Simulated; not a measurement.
## Optical spectrum of BaSrCaN2 (model structure), level by level

Settings are changed, step by step, from a base run on BaSrCaN2 (model structure). The cell was made here by substitution or stacking, whether or not such a phase is known.

Calculated with an electronic-structure code; DFT, PBE, plane-wave PAW, default files, scalar-relativistic, independent-particle optical response without local fields.

**1. The structure**

The cell holds 5 atoms: 1 Ba, 1 Sr, 1 Ca and 2 N. Its edges and angles: a = 3.899 Å, b = 6.753 Å, c = 34.838 Å, α = 90.0°, β = 90.0°, γ = 150.0°. The Sr of the upper face replaced by Ba in a single layer of Sr2CaN2. Vacuum lies along c. The height across the vacuum is the one that the program set for its solve, not the one typed.

Coordinates:

```
Ba Sr Ca N
1.0
     3.89885    0.00000    0.00000
    -5.84827    3.37650    0.00000
     0.00000    0.00000   34.83819
Ba Sr Ca N
1 1 1 2
Direct
  0.00000 0.00000 0.38609
  0.00000 0.33333 0.22767
  0.00000 0.66667 0.30688
  0.00000 0.00000 0.26125
  0.00000 0.33333 0.35251
```

**2. Relaxation**

Spectra hang on bond lengths, so the cell is first brought to its minimum.

This step: DFT, PBE, plane-wave PAW, default files, scalar-relativistic, relaxation.

File input.yaml:

```yaml
crystal:
  lattice:
    - [3.89884484, 0.0, 0.0]
    - [-5.84826726, 3.37649868, 0.0]
    - [0.0, 0.0, 21.38226034]
  atoms:
    - { symbol: Ba, position: [0.0, 0.0, 0.62905786] }
    - { symbol: Sr, position: [0.0, 0.33333333, 0.37094214] }
    - { symbol: Ca, position: [0.0, 0.66666667, 0.5] }
    - { symbol: "N", position: [0.0, 0.0, 0.4256582] }
    - { symbol: "N", position: [0.0, 0.33333333, 0.57434179] }
  periodic: [true, true, false]
kpoints:
  mp_grid: { grid: [13, 13, 1] }
scf:
  occupations: { method: fermi_dirac, width: 0.05 }
hamiltonian:
  xc: pbe
  pseudopotentials: { kind: paw }
output:
  forces: true
  stress: true
relax:
  f_tol: 0.02
  max_steps: 50
  cell: {}
```

On the command line:

```console
> dft run input.yaml --threads 4 --pin off --max-ram 8192MiB --backend cpu --events-out ev --progress --plain --runs-dir out
```

Numbers of over 12 decimals in the logs are rounded to 6 here.

The program printed:

```text
[...]
- [3.800984, -7.670684043441817e-16, 0]
    - [-5.701476, 3.291749, 0]
    - [0, 0, 34.838195]
  atoms:
    - { symbol: Ba, position: [5.232282814992823e-19, 2.220446206414599e-18, 0.387672] }
    - { symbol: Sr, position: [-1.1102230246251565e-16, 0.333333, 0.229228] }
    - { symbol: Ca, position: [-2.220446049250313e-16, 0.666667, 0.305821] }
    - { symbol: N, position: [0, 2.220446206414646e-18, 0.261158] }
    - { symbol: N, position: [-1.1102230246251565e-16, 0.333333, 0.350518] }
[key lines of the parts left out:]
SCF converged after 10 iterations
Free energy (F): -12080.971554 eV
Fermi energy:    -2.005809 eV
P = ½ c Tr σ = -0.0063 N/m
```

The job ended after 87 s (4 threads of Intel Xeon Platinum 8259CL at 2.50GHz (Skylake/Cascade Lake), shared host; peak memory 0.98 GiB).

With the open boundary the program solves in a cell lengthened to 34.8 Å along the normal; volumes below are of that cell.

The steps of the relaxation:

| step | energy less that of the first step (eV) | largest force component (eV/Å) | volume (Å³) |
| --- | --- | --- | --- |
| 1 | 0.0000 | 0.7038 | 458.63 |
| 2 | 0.1122 | 1.4261 | 449.03 |
| 3 | -0.0950 | 0.1266 | 448.42 |
| 4 | -0.1094 | 0.1111 | 442.77 |
| 5 | -0.1151 | 0.0407 | 437.90 |
| 6 | -0.1158 | 0.0017 | 436.60 |
| 7* | -0.1116 | 0.0020 | 436.60 |
| 8 | -0.1119 | 0.0004 | 435.89 |
| 9* | -0.1117 | 0.0004 | 435.89 |

Relaxation steps marked * repeat the geometry before them on a plane-wave basis chosen anew for their cell, so energy and pressure can jump there. Relaxation step 2 was tried and not accepted.

Forces are held to the 6 operations that the run works with; a distortion that breaks them can't arise in this run.

| cell as run | before | after | change |
| --- | --- | --- | --- |
| a (Å) | 3.899 | 3.801 | -2.5 % |
| b (Å) | 6.753 | 6.583 | -2.5 % |

The atoms that moved most (Å, along periodic axes as changes of fractional coordinates times the final cell, across vacuum about the mean position):

| atom | dx | dy | dz | length |
| --- | --- | --- | --- | --- |
| N5 | 0.000 | 0.000 | -0.069 | 0.069 |
| Ba1 | 0.000 | 0.000 | 0.055 | 0.055 |
| Sr2 | 0.000 | 0.000 | 0.054 | 0.054 |
| Ca3 | 0.000 | 0.000 | -0.037 | 0.037 |

Final coordinates:

```xyz
5
Lattice="3.8010 0.0000 0.0000 -5.7015 3.2917 0.0000 0.0000 0.0000 34.8382" Properties=species:S:1:pos:R:3
Ba    0.0000    0.0000   13.5058
Sr   -1.9005    1.0972    7.9859
Ca   -3.8010    2.1945   10.6543
N     0.0000    0.0000    9.0983
N    -1.9005    1.0972   12.2114
```

The relaxation ends with a largest force component of 3.8e-4 eV/Å.

**3. Spectrum**

With the density converged, the vertical transitions are summed over the zone.

This step: DFT, PBE, plane-wave PAW, default files, scalar-relativistic, independent-particle optical response without local fields.

File input.yaml:

```yaml
crystal:
  lattice:
    - [3.8009838564, 0.0, 0.0]
    - [-5.7014757846, 3.291748579, 0.0]
    - [0.0, 0.0, 34.8381950458]
  atoms:
    - { symbol: Ba, position: [0.0, 0.0, 0.387672283] }
    - { symbol: Sr, position: [0.0, 0.3333333333, 0.2292284531] }
    - { symbol: Ca, position: [0.0, 0.6666666667, 0.3058211224] }
    - { symbol: "N", position: [0.0, 0.0, 0.2611577258] }
    - { symbol: "N", position: [0.0, 0.3333333333, 0.3505182387] }
  periodic: [true, true, false]
kpoints:
  mp_grid: { grid: [18, 18, 1] }
scf:
  occupations: { method: fermi_dirac, width: 0.1 }
hamiltonian:
  xc: pbe
  pseudopotentials: { kind: paw }
output:
  optics:
    e_range: [0, 12]
    de: 0.05
    sigma: 0.1
    drude_damping: 0.1
    nscf_kmesh: { grid: [27, 27, 1] }
    bands: { spectra_wanted_up_to: 12 }
```

The program printed:

```text
[...]
Crystal: 5 atoms, lattice volume = 435.891 Å³
Basis set: ecut = 420 eV, 8541 PW (Γ)
Bands: 25, of which v1, the nominal top of the filled ones, is band 20 counted from 1 (19 counted from 0)
[...]
k-points: 37 of 324 (time reversal used)
[...]
SCF 1 converged in 14 iterations: F = -12080.995803 eV  dr2 = 3.28e-13
[...]
SCF converged after 14 iterations
Free energy (F): -12080.995803 eV
[...]
Fermi energy:    -2.156264 eV
[...]
(head of the table of spectra)
# intraband_term = drude
# n_periodic_directions = 2
# eps1_interband_at_0(xx yy zz xy xz yz) = 10.377913 10.377913 6.220984 0.000000 0.000000 0.000000
# eps1_interband_at_0_completed(xx yy zz) = 10.391011 10.391011 6.235073
# k_sum = mesh_cells
# eps2_relative_error = 0.0005
# drude_weight_relative_error = 0.0039
# eps1_interband_at_0_relative_error = 0.0142
# f_sum_interband_n_eff(xx yy zz) = 30.660800 30.660800 30.634341
# f_sum_interband_n_eff_momentum_only(xx yy zz) = 30.653274 30.653274 30.573869
# fermi_ev = -2.156209
# fermi_mp_grid = 27 27 1
# fermi_mp_shift = 0 0 0
# occupation_method = fermi_dirac
# smearing_width_ev = 1e-1
# drude_damping_ev = 1e-1
# drude_plasma_energy_squared_ev2(xx yy zz xy xz yz) = 0.359265 0.359265 0.000000 -0.000000 0.000000 0.000000
# drude_plasma_energy_ev(xx yy zz) = 0.599387 0.599387 0.000000
# f_sum_intraband_n_eff(xx yy zz) = 0.113574 0.113574 0.000000
# f_sum_n_eff(xx yy zz) = 30.774374 30.774374 30.634341 of n_electrons = 40.000000
```

Wall time 4.9 min (4 threads); peak memory 3.2 GiB; 16 min of CPU time.

Numbers from this step:

| Item | Value |
| --- | --- |
| strongest absorbance peak | 3.124 eV |
| peak absorbance | 15.29 % |
| bands summed | 115 |
| spectra valid up to | 19.50 eV |
| program's estimate of the k-sum error in Im epsilon | 0.05 % |
| electrons in the f-sum | 30.77 |

The absorbance of the free sheet, E ∥ x or y has structure finer than the step of the table below, so its rows give means over 0.5 eV, whole bins alone (the curve runs from 0.3 to 12 eV). Peaks (eV: height): 3.10: 15.2, 3.50: 14.8, 5.60: 10.7, 7.35: 13.8, 10.80: 5.14.

Absorbance of the free sheet, E ∥ x or y against photon energy; means over each step:

photon energy (eV), absorbance of the free sheet, E ∥ x or y (%) and a bar from the least value:
```
      1.0        3.0 
      1.5        3.6 ##
      2.0        4.9 #####
      2.5        6.7 ##########
      3.0       12.7 ###########################
      3.5       13.9 ##############################
      4.0       11.3 #######################
      4.5        7.1 ###########
      5.0        7.0 ###########
      5.5        9.4 ##################
      6.0        9.7 ###################
      6.5        8.9 ################
      7.0       10.5 #####################
      7.5       12.6 ##########################
      8.0        9.7 ##################
      8.5        8.4 ###############
      9.0        8.2 ##############
      9.5        5.3 ######
     10.0        4.1 ###
     10.5        4.0 ###
     11.0        4.5 ####
     11.5        4.1 ###
```

**4. Spin-orbit coupling**

Does spin-orbit coupling matter here? It needs spinor wave functions, so it costs several times more.

This step: DFT, PBE, plane-wave PAW, default files, with spin-orbit coupling, independent-particle optical response without local fields.

Edit input.yaml of step 3 so:

```diff
@@ -18,3 +18,6 @@
   xc: pbe
-  pseudopotentials: { kind: paw }
+  pseudopotentials: { kind: paw_fr }
+magnetization:
+  noncollinear: true
+  spin_orbit: true
 output:
```

The program printed:

```text
Engine: dft, x86_64-unknown-linux-gnu
Pseudopotentials: kind: paw_fr
Pseudopotential: Ba, paw_fr, valence charge 10, recommended cutoff 420 eV (normal), Ba.paw#standard-fr
Pseudopotential: Sr, paw_fr, valence charge 10, recommended cutoff 420 eV (normal), Sr.paw#standard-fr
Pseudopotential: Ca, paw_fr, valence charge 10, recommended cutoff 420 eV (normal), Ca.paw#standard-fr
Pseudopotential: N, paw_fr, valence charge 5, recommended cutoff 420 eV (normal), N.paw#standard-fr
Functional definition: PBE
  parameter kappa = 0.804
  parameter beta = 0.066725
  exchange = pbe_x(kappa = kappa, mu = beta*pi^2/3)
  correlation = pbe_c(beta = beta)
non-collinear run that drives no moment, with spin-orbit: no starting moment large enough to seed its density (crystal.atoms[].spin), no starting occupations that ask for one, no magnetisation constraint and no magnetic field, so the semilocal B_xc is pinned to zero
Crystal: 5 atoms, lattice volume = 435.891 Å³
Basis set: ecut = 420 eV, 8541 PW (Γ)
Bands: 50, of which v1, the nominal top of the filled ones, is band 40 counted from 1 (39 counted from 0)
Symmetry: 6 space group operations + 6 with time reversal
Magnetic group: BNS 156.50 (UNI 1280), of the structure as read, at distance tolerance 7.6e-5 Å
k-points: 37 of 324 (time reversal used)
Projection manifold: j_resolved (fully-relativistic pseudo-atomic orbitals)
Non-local potential: Ba, projectors of the file, l = 0: 3, l = 1: 4, l = 2: 4, l = 3: 4
Non-local potential: Sr, projectors of the file, l = 0: 3, l = 1: 4, l = 2: 4
Non-local potential: Ca, projectors of the file, l = 0: 3, l = 1: 4, l = 2: 4
Non-local potential: N, projectors of the file, l = 0: 2, l = 1: 4, l = 2: 2
PAW form: soft (Blöchl's): semilocal exchange-correlation on the pseudo side does not see the compensation charge
PAW one-centre angular grid: Ba, 194 points (default); XC on 64 Gauss nodes
PAW one-centre angular grid: Sr, 110 points (default); XC on 64 Gauss nodes
PAW one-centre angular grid: Ca, 110 points (default); XC on 64 Gauss nodes
PAW one-centre angular grid: N, 110 points (default); XC on 64 Gauss nodes
Initial density: superposition of atomic densities (neutral atoms: chi_scale 0, normalization atom)
Initial wavefunctions: pseudopotential atomic-orbital guess
Functional: x = pbe(κ = 0.804, μ = 0.219515), c = pbe(β = 0.066725)
SCF iter   1: F=—  HF=-12097.501632 eV  |F-HF|=—  |Δ(HF+E_count)|=         —  Δρ=6.80e-2  dr2=4.65e1  dr2_m=0.00e0 (ungated)  ethr=3.10e-3  |M|=0.00e0 ∫|m|=0.00e0 μB  |m|>n=0.0e0 m-floor=0.0e0 τ_xc=0.0e0  β_m=0.30  ⟨swp⟩=21.1  Hψ=16985  notcnv=0
preconditioner: auto → Resta (q_TF=auto, 1.832 Å⁻¹)  ε∞=1.5  [insulator: Δε(μ)=5.164 eV  Ē_g=14.915 eV  σ=0.100 eV  W_gap=1.00  n_scr=20 (ndim 8)  ℏωp=10.4 eV  f_vac=0.668  D(μ)=0.00/eV (n_scr^D=0)  ε∞_Penn≈1.5  vacuum switching on, ρ_ref=1.6e-2 e/Å³]
[...]
SCF iter   3: F=—  HF=-12086.751388 eV  |F-HF|=—  |Δ(HF+E_count)|=   5.90e-1  Δρ=1.03e-2  dr2=2.58e0  dr2_m=0.00e0 (ungated)  ethr=3.10e-3  |M|=0.00e0 ∫|m|=0.00e0 μB  |m|>n=0.0e0 m-floor=0.0e0 τ_xc=0.0e0  β_m=0.64  ⟨swp⟩=13.6  Hψ=8446  notcnv=0  defer=76
SCF iter   4: F=—  HF=-12087.261327 eV  |F-HF|=—  |Δ(HF+E_count)|=   5.10e-1  Δρ=1.30e-2  dr2=2.58e1  dr2_m=0.00e0 (ungated)  ethr=3.10e-3  |M|=0.00e0 ∫|m|=0.00e0 μB  |m|>n=0.0e0 m-floor=0.0e0 τ_xc=0.0e0  β_m=0.40  ⟨swp⟩=14.0  Hψ=11147  notcnv=0  defer=126  recentre
SCF iter   5: F=—  HF=-12086.491793 eV  |F-HF|=—  |Δ(HF+E_count)|=   7.70e-1  Δρ=4.76e-3  dr2=1.01e0  dr2_m=0.00e0 (ungated)  ethr=3.10e-3  |M|=0.00e0 ∫|m|=0.00e0 μB  |m|>n=0.0e0 m-floor=0.0e0 τ_xc=0.0e0  β_m=0.57  ⟨swp⟩=13.0  Hψ=9027  notcnv=0  defer=64
SCF iter   6: F=—  HF=-12086.461763 eV  |F-HF|=—  |Δ(HF+E_count)|=   3.00e-2  Δρ=2.87e-3  dr2=4.91e-1  dr2_m=0.00e0 (ungated)  ethr=2.53e-3  |M|=0.00e0 ∫|m|=0.00e0 μB  |m|>n=0.0e0 m-floor=0.0e0 τ_xc=0.0e0  β_m=0.56  ⟨swp⟩=5.2  Hψ=3138  notcnv=0  defer=57
SCF iter   7: F=—  HF=-12086.413996 eV  |F-HF|=—  |Δ(HF+E_count)|=   4.78e-2  Δρ=5.63e-4  dr2=1.44e-1  dr2_m=0.00e0 (ungated)  ethr=1.23e-3  |M|=0.00e0 ∫|m|=0.00e0 μB  |m|>n=0.0e0 m-floor=0.0e0 τ_xc=0.0e0  β_m=0.78  ⟨swp⟩=6.9  Hψ=3836  notcnv=0  defer=73
SCF iter   8: F=—  HF=-12086.413037 eV  |F-HF|=—  |Δ(HF+E_count)|=   9.59e-4  Δρ=4.03e-4  dr2=8.36e-2  dr2_m=0.00e0 (ungated)  ethr=3.59e-4  |M|=0.00e0 ∫|m|=0.00e0 μB  |m|>n=0.0e0 m-floor=0.0e0 τ_xc=0.0e0  β_m=0.78  ⟨swp⟩=3.7  Hψ=2710  notcnv=0  defer=47
SCF iter   9: F=—  HF=-12086.410876 eV  |F-HF|=—  |Δ(HF+E_count)|=   2.16e-3  Δρ=2.64e-4  dr2=3.89e-2  dr2_m=0.00e0 (ungated)  ethr=2.09e-4  |M|=0.00e0 ∫|m|=0.00e0 μB  |m|>n=0.0e0 m-floor=0.0e0 τ_xc=0.0e0  β_m=0.88  ⟨swp⟩=3.2  Hψ=2121  notcnv=0  defer=40
SCF iter  10: F=—  HF=-12086.409515 eV  |F-HF|=—  |Δ(HF+E_count)|=   1.36e-3  Δρ=1.60e-4  dr2=3.86e-3  dr2_m=0.00e0 (ungated)  ethr=9.72e-5  |M|=0.00e0 ∫|m|=0.00e0 μB  |m|>n=0.0e0 m-floor=0.0e0 τ_xc=0.0e0  β_m=0.84  ⟨swp⟩=2.7  Hψ=2112  notcnv=0  defer=33
[...]
SCF iter  16: F=—  HF=-12086.409476 eV  |F-HF|=—  |Δ(HF+E_count)|=   1.06e-8  Δρ=5.37e-7  dr2=6.22e-9  dr2_m=0.00e0 (ungated)  ethr=7.46e-11  |M|=0.00e0 ∫|m|=0.00e0 μB  |m|>n=0.0e0 m-floor=0.0e0 τ_xc=0.0e0  β_m=0.80  ⟨swp⟩=3.2  Hψ=3607  notcnv=0  defer=11
SCF iter  17: F=—  HF=-12086.409476 eV  |F-HF|=—  |Δ(HF+E_count)|=   2.80e-9  Δρ=2.08e-7  dr2=1.32e-9  dr2_m=0.00e0 (ungated)  ethr=1.55e-11  |M|=0.00e0 ∫|m|=0.00e0 μB  |m|>n=0.0e0 m-floor=0.0e0 τ_xc=0.0e0  β_m=0.77  ⟨swp⟩=2.9  Hψ=3236  notcnv=0  defer=9
SCF iter  18: F=—  HF=-12086.409476 eV  |F-HF|=—  |Δ(HF+E_count)|=  3.89e-10  Δρ=8.46e-8  dr2=1.11e-10  dr2_m=0.00e0 (ungated)  ethr=3.29e-12  |M|=0.00e0 ∫|m|=0.00e0 μB  |m|>n=0.0e0 m-floor=0.0e0 τ_xc=0.0e0  β_m=0.76  ⟨swp⟩=3.0  Hψ=3295  notcnv=0  defer=9
SCF iter  19: F=—  HF=-12086.409476 eV  |F-HF|=—  |Δ(HF+E_count)|=  1.02e-10  Δρ=3.36e-8  dr2=1.19e-11  dr2_m=0.00e0 (ungated)  ethr=1.00e-12  |M|=0.00e0 ∫|m|=0.00e0 μB  |m|>n=0.0e0 m-floor=0.0e0 τ_xc=0.0e0  β_m=0.84  ⟨swp⟩=2.5  Hψ=2828  notcnv=0  defer=7
SCF iter  20: F=-12086.409476 eV  HF=-12086.409476 eV  |F-HF|=6.18e-11  |Δ(HF+E_count)|=  7.64e-11  Δρ=1.34e-8  dr2=2.81e-12  dr2_m=0.00e0 (ungated)  ethr=1.00e-12  |M|=0.00e0 ∫|m|=0.00e0 μB  |m|>n=0.0e0 m-floor=0.0e0 τ_xc=0.0e0  ⟨swp⟩=22.1  Hψ=12229  notcnv=0
SCF 1 converged in 20 iterations: F = -12086.409476 eV  dr2 = 2.81e-12
[...]
NSCF: frozen V_eff on 75 k-points
```

Wall time 25 min (4 threads); peak memory 7 GiB.

Reading the cycles: dr2 is the Hartree energy of the density residual (eV), the measure of convergence; HF is the Harris–Foulkes estimate of the energy, which meets the free energy F at convergence.

The run was cut off at the time limit after its SCF cycle had converged; no result of it is taken.

**5. Line width, 0.03 eV**

Only the lines' width or shape changes, not the transitions.

This step: DFT, PBE, plane-wave PAW, default files, scalar-relativistic, independent-particle optical response without local fields.

Edit input.yaml of step 4 so:

```diff
@@ -18,6 +18,3 @@
   xc: pbe
-  pseudopotentials: { kind: paw_fr }
-magnetization:
-  noncollinear: true
-  spin_orbit: true
+  pseudopotentials: { kind: paw }
 output:
@@ -26,3 +23,3 @@
     de: 0.05
-    sigma: 0.1
+    sigma: 0.03
     drude_damping: 0.1
```

The program printed:

```text
[...]
Crystal: 5 atoms, lattice volume = 435.891 Å³
Basis set: ecut = 420 eV, 8541 PW (Γ)
Bands: 25, of which v1, the nominal top of the filled ones, is band 20 counted from 1 (19 counted from 0)
[...]
k-points: 37 of 324 (time reversal used)
[...]
SCF 1 converged in 14 iterations: F = -12080.995803 eV  dr2 = 3.28e-13
[...]
SCF converged after 14 iterations
Free energy (F): -12080.995803 eV
[...]
Fermi energy:    -2.156264 eV
[...]
(head of the table of spectra)
# intraband_term = drude
# n_periodic_directions = 2
[...]
# eps1_interband_at_0_completed(xx yy zz) = 11.501749 11.501749 5.826704
# k_sum = mesh_cells
# eps2_relative_error = 0.0017
# drude_weight_relative_error = 0.0039
# eps1_interband_at_0_relative_error = 0.0172
# f_sum_interband_n_eff(xx yy zz) = 30.549911 30.549911 30.528421
# f_sum_interband_n_eff_momentum_only(xx yy zz) = 30.560746 30.560746 30.481362
# fermi_ev = -2.156210
# fermi_mp_grid = 27 27 1
# fermi_mp_shift = 0 0 0
# occupation_method = fermi_dirac
# smearing_width_ev = 1e-1
# drude_damping_ev = 1e-1
[...]
# drude_plasma_energy_ev(xx yy zz) = 0.599384 0.599384 0.000000
# f_sum_intraband_n_eff(xx yy zz) = 0.113573 0.113573 0.000000
# f_sum_n_eff(xx yy zz) = 30.663483 30.663483 30.528421 of n_electrons = 40.000000
```

The job ended after 4.7 min (4 threads; peak memory 3.2 GiB).

This step gave:

- strongest absorbance peak: 3.091 eV
- peak absorbance: 16.50 %
- bands summed: 113
- spectra valid up to: 19.52 eV
- program's estimate of the k-sum error in Im epsilon: 0.17 %
- electrons in the f-sum: 30.66

The absorbance of the free sheet has structure finer than the step of the table below, so its rows give means over 0.5 eV, whole bins alone (the curve runs from 0.3 to 12 eV). Peaks (eV: height): base run 3.10: 15.2, 3.50: 14.8, 5.60: 10.7, 7.35: 13.8, 10.80: 5.14; line width, 0.03 eV 2.90: 12.2, 3.10: 16.5, 3.50: 16.1, 3.85: 16.0, 5.60: 11.8, 6.05: 10.7, 7.30: 14.5.

The runs together. The absorbance of the free sheet by photon energy; means over each step:

| photon energy (eV) | base run (%) | line width, 0.03 eV (%) |
| --- | --- | --- |
| 1.0 | 3.01 | 3.02 |
| 1.5 | 3.57 | 3.55 |
| 2.0 | 4.89 | 4.89 |
| 2.5 | 6.67 | 6.59 |
| 3.0 | 12.7 | 12.9 |
| 3.5 | 13.9 | 13.7 |
| 4.0 | 11.3 | 11.3 |
| 4.5 | 7.14 | 7.05 |
| 5.0 | 6.96 | 6.92 |
| 5.5 | 9.41 | 9.47 |
| 6.0 | 9.71 | 9.75 |
| 6.5 | 8.86 | 8.80 |
| 7.0 | 10.5 | 10.4 |
| 7.5 | 12.6 | 12.7 |
| 8.0 | 9.67 | 9.65 |
| 8.5 | 8.43 | 8.43 |
| 9.0 | 8.21 | 8.19 |
| 9.5 | 5.30 | 5.27 |
| 10.0 | 4.15 | 4.12 |
| 10.5 | 4.04 | 4.02 |
| 11.0 | 4.49 | 4.51 |
| 11.5 | 4.13 | 4.12 |

The strongest peak goes from 3.12 to 3.09 eV, at about the same cost.

**6. One more variant**

In this try the input is made faulty on purpose, to show what that does.

Edit input.yaml of step 5 so:

```diff
@@ -16,2 +16,3 @@
   occupations: { method: fermi_dirac, width: 0.1 }
+  max_iter: 60
 hamiltonian:
@@ -23,3 +24,3 @@
     de: 0.05
-    sigma: 0.03
+    sigma: "0.1 nm"
     drude_damping: 0.1
```

The program printed:

```text
Error: YAML parse error: error: line 25 column 12: expected [energy], got [length] (`nm`)
  --> <input>:25:12
   |
23 |     e_range: [0, 12]
24 |     de: 0.05
25 |     sigma: "0.1 nm"
   |            ^ expected [energy], got [length] (`nm`)
26 |     drude_damping: 0.1
27 |     nscf_kmesh: { grid: [27, 27, 1] }
   |
```

Elapsed: 0.03 s, on 4 threads; peak memory 0.031 GiB.

The run ended with an error.

The program's message: “Error: YAML parse error: error: line 25 column 12: expected [energy], got [length] (`nm`)”

The change that led to it: output.optics.sigma = "0.1 nm".

The cure is to go back to the base run's input.

(Part 1 of 2 ends here.)

[Logs are printed without paths, hosts, clocks, repeated set-up lines and the standing remarks that a program may print on its own settings, such as how far it seeks lower states.]

[Hosts, paths, dates, database ids (printed as entryN), source tags and the programs' standing remarks are cut or masked in the printed files.]
